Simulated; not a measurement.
# EuSnP: which magnetic order is lowest, part 2 of 2

A self-consistent run ends on one state, which hangs on the start. Several orders of EuSnP are therefore started and their energies compared.

Plane-wave spin-polarised DFT; first run at PBEsol with U = 6 eV on Eu f; each input names its own settings.

So far, largest site moment (μB): step 2 (run 1 (ferro ++)) 6.84; step 3 (run 2 (antiferro +−)) 6.84.

## Step 4: Run 3 (antiferro q=(1/2,1/2,0) +−+−)

Level of this step: PBEsol with U = 6 eV on Eu f; plane-wave spin-polarised DFT, collinear, default PAW files, self-consistent single point.

Wavevectors q are in fractions of the reciprocal vectors of the first cell as typed.

The cell is doubled to 12 atoms to hold this order.

File input.yaml:

```yaml
crystal:
  lattice:
    - [8.5566, 0.0, 0.0]
    - [4.2783, 4.2783, 0.0]
    - [0.0, 0.0, 8.762]
  atoms:
    - { symbol: Eu, position: [0.25, 0.0, 0.83066], spin: 7.0 }
    - { symbol: Eu, position: [0.75, 0.0, 0.83066], spin: -7.0 }
    - { symbol: Eu, position: [0.75, 0.5, 0.16934], spin: 7.0 }
    - { symbol: Eu, position: [0.25, 0.5, 0.16934], spin: -7.0 }
    - { symbol: Sn, position: [0.25, 0.0, 0.44808] }
    - { symbol: Sn, position: [0.75, 0.0, 0.44808] }
    - { symbol: Sn, position: [0.75, 0.5, 0.55192] }
    - { symbol: Sn, position: [0.25, 0.5, 0.55192] }
    - { symbol: P, position: [0.25, 0.0, 0.1681] }
    - { symbol: P, position: [0.75, 0.0, 0.1681] }
    - { symbol: P, position: [0.75, 0.5, 0.8319] }
    - { symbol: P, position: [0.25, 0.5, 0.8319] }
magnetization:
  spin_polarized: true
kpoints:
  mp_grid: { grid: [5, 10, 6] }
hamiltonian:
  xc: pbesol
  hubbard:
    sites: [{ species: Eu, l: f, u_eff: 6.0 }]
    projectors: ortho-atomic
scf:
  occupations: { method: fermi_dirac, width: 0.1 }
checkpoint:
  write: ground.run
  compress: false
  write_wavefunctions: false
  write_every: 100000
```

Launch:

```sh
> dft run input.yaml --threads 8 --pin off --max-ram 15360MiB --backend cpu --events-out ev --progress --plain --runs-dir out
```

Numbers of over 12 decimals in the logs are rounded to 6 here.

The program printed:

```text
[...]
Crystal: 12 atoms, lattice volume = 320.757 Å³
Basis set: ecut = 420 eV, 6265 PW (Γ)
Bands: 104, of which v1, the nominal top of the filled ones, is band 72 counted from 1 (71 counted from 0)
Symmetry: 8 space group operations
[...]
k-points: 72 of 300
[...]
Free energy (F): -61425.372958 eV
[...]
Internal energy: -61425.258989 eV  (E = F + TS)
E sigma→0 (E₀):  -61425.315974 eV
Entropy (-TS):   -0.113968 eV (-9.497 meV/atom)
Fermi energy:    9.688367 eV
[...]
Occupation matrices written to <dir>
[key lines of the parts left out:]
SCF converged after 19 iterations (10 of them in the search for the orbital order of the open f shells)
Magnetization: 0.0000 μB (72.0000 up, 72.0000 down)
```

The job ended after 2.5 min (8 threads of Intel Xeon at 2.70GHz, shared host; peak memory 4.6 GiB).

Site moment by atom:

| atom | site moment (μB) |
| --- | --- |
| Eu1 | 6.84 |
| Eu2 | -6.84 |
| Eu3 | 6.84 |
| Eu4 | -6.84 |
| Sn5 | 0.00 |
| Sn6 | 0.00 |
| Sn7 | 0.00 |
| Sn8 | 0.00 |
| P9 | -0.02 |
| P10 | 0.02 |
| P11 | -0.02 |
| P12 | 0.02 |

The run ends antiferromagnetic, with moments up to 6.84 μB, 1.85 meV an atom above the first run in free energy.

## Step 5: Start 4: antiferro q=(0,1/2,0) +−+−

The density is converged from the given moments; the state reached depends on that start.

The cell is doubled to 12 atoms to hold this order.

This run holds the same structure in another cell (a 8.557 → 4.278 Å, b 6.050 → 8.557 Å, γ 45.0 → 90.0°).

input.yaml, the sections that differ from step 4:

```yaml
crystal:
  lattice:
    - [4.2783, 0.0, 0.0]
    - [0.0, 8.5566, 0.0]
    - [0.0, 0.0, 8.762]
  atoms:
    - { symbol: Eu, position: [0.5, 0.0, 0.83066], spin: 7.0 }
    - { symbol: Eu, position: [0.5, 0.5, 0.83066], spin: -7.0 }
    - { symbol: Eu, position: [0.0, 0.25, 0.16934], spin: 7.0 }
    - { symbol: Eu, position: [0.0, 0.75, 0.16934], spin: -7.0 }
    - { symbol: Sn, position: [0.5, 0.0, 0.44808] }
    - { symbol: Sn, position: [0.5, 0.5, 0.44808] }
    - { symbol: Sn, position: [0.0, 0.25, 0.55192] }
    - { symbol: Sn, position: [0.0, 0.75, 0.55192] }
    - { symbol: P, position: [0.5, 0.0, 0.1681] }
    - { symbol: P, position: [0.5, 0.5, 0.1681] }
    - { symbol: P, position: [0.0, 0.25, 0.8319] }
    - { symbol: P, position: [0.0, 0.75, 0.8319] }
kpoints:
  mp_grid: { grid: [10, 5, 6] }
# magnetization, hamiltonian, scf, checkpoint: as in step 4
```

The program printed:

```text
[...]
Crystal: 12 atoms, lattice volume = 320.757 Å³
Basis set: ecut = 420 eV, 6271 PW (Γ)
Bands: 104, of which v1, the nominal top of the filled ones, is band 72 counted from 1 (71 counted from 0)
Symmetry: 4 space group operations
[...]
k-points: 96 of 300
[...]
Free energy (F): -61425.392610 eV
[...]
Internal energy: -61425.277416 eV  (E = F + TS)
E sigma→0 (E₀):  -61425.335013 eV
Entropy (-TS):   -0.115195 eV (-9.600 meV/atom)
Fermi energy:    9.688634 eV
[...]
Occupation matrices written to <dir>
[key lines of the parts left out:]
SCF converged after 20 iterations (11 of them in the search for the orbital order of the open f shells)
Magnetization: 0.0000 μB (72.0000 up, 72.0000 down)
```

It took 4.9 min on 8 threads; peak memory 5.4 GiB.

The run ends antiferromagnetic, with moments up to 6.85 μB, 0.212 meV an atom above the first run in free energy.

## Step 6: Energies of the orders

Lowest of the starts tried; no proof of the ground state. Ranking, by row:

| typed order | final state | order kept | energy over the lowest (meV an atom) | energy (meV a magnetic atom) | largest moment (μB) | net moment (μB a cell) | atoms |
| --- | --- | --- | --- | --- | --- | --- | --- |
| ferro ++ | ferromagnetic | yes | 0 | 0 | 6.838 | 13.89 | 6 |
| antiferro q=(0,1/2,0) +-+- | antiferromagnetic | yes | 0.212 | 0.636 | 6.846 | 0 | 12 |
| antiferro +- | antiferromagnetic | yes | 1.402 | 4.207 | 6.837 | 0 | 6 |
| antiferro q=(1/2,1/2,0) +-+- | antiferromagnetic | yes | 1.85 | 5.55 | 6.838 | 0 | 12 |

## Step 7: Against a Heisenberg model

Couplings from a run on the lowest state (constrained moments), the nearest shells, then any above a tenth of the largest J:

| pair | distance (Å) | mean J (meV) | range within the shell (meV) |
| --- | --- | --- | --- |
| Eu–Eu | 4.24 | 0.658 | 0 |
| Eu–Eu | 4.28 | 0.516 | 0 |
| Eu–Eu | 6.05 | -0.443 | 0 |
| Eu–Eu | 6.54 | 0.0633 | 0 |
| Eu–Eu | 7.39 | -0.0176 | 0 |
| Eu–Eu | 8.56 | 2.6e-4 | 0 |
| Eu–Eu | 8.76 | -0.106 | 0 |
| Eu–Eu | 8.91 | -0.0300 | 0 |

With E = −Σ J e·e over ordered pairs, summed pair by pair out to 10.77 Å, the orders cost (meV a magnetic atom):

| typed order | self-consistent | from the couplings |
| --- | --- | --- |
| ferro ++ | 0.0 | 0.0 |
| antiferro q=(0,1/2,0) +-+- | 0.6 | 1.1 |
| antiferro +- | 4.2 | 4.7 |
| antiferro q=(1/2,1/2,0) +-+- | 5.5 | 6.2 |

## Step 8: Results

```
lowest state found                : ferromagnetic (typed ferro ++)
largest site moment in that state : 6.84 μB
net moment a cell in that state   : 13.9 μB
next state                        : antiferromagnetic, 0.636 meV a magnetic atom higher
```

**Reading.** Of the runs that finished, the ferromagnetic state from the start «ferro ++» lies lowest, with moments up to 6.84 μB, 0.64 meV a magnetic atom below the next, an antiferromagnetic state. The two lowest states lie so close that the mesh, the functional or spin–orbit coupling could swap them. The moments on Eu change by no more than 1 % between the orders, so they keep their size. A coupling run on the lowest state with moments reads a negative rotation (-1.7 meV a cell at q = (0.00, 0.25, 0.00) of its cell, a point of a coarse mesh), so another order, collinear or not, may lie lower; for orders in the ranking the self-consistent energies outweigh this reading. The couplings rank the orders as the self-consistent runs do; the largest miss is 0.665 meV, on an order at 5.55 meV. These are free energies at a smearing of 0.1 eV; extrapolated to zero width the step to the next state is 0.377 meV a magnetic atom.

**Limits.** Only free energies at a smearing of 0.1 eV are compared; with states at the Fermi level the differences shift at zero width. Only 4 distinct end states were reached, which is no proof of the ground state: further patterns and wavevectors are not in the ranking. The cell is a database entry; whether it is the phase that this substance takes at low temperature was not checked, so the results belong to this structure alone. The 4f shell is half filled, so it carries no orbital moment to first order.

[Logs and program files are shortened in this print: banners, set-up blocks, solver, clock and traceback lines can be left out without a mark of their own.]

[Logs are printed without paths, hosts, clocks, repeated set-up lines and the standing remarks that a program may print on its own settings, such as how far it seeks lower states.]

[Hosts, paths, dates, database ids (printed as entryN), source tags and the programs' standing remarks are cut or masked in the printed files.]

[Where a cell is said to come from a database of computed structures, the database is the Materials Project.]
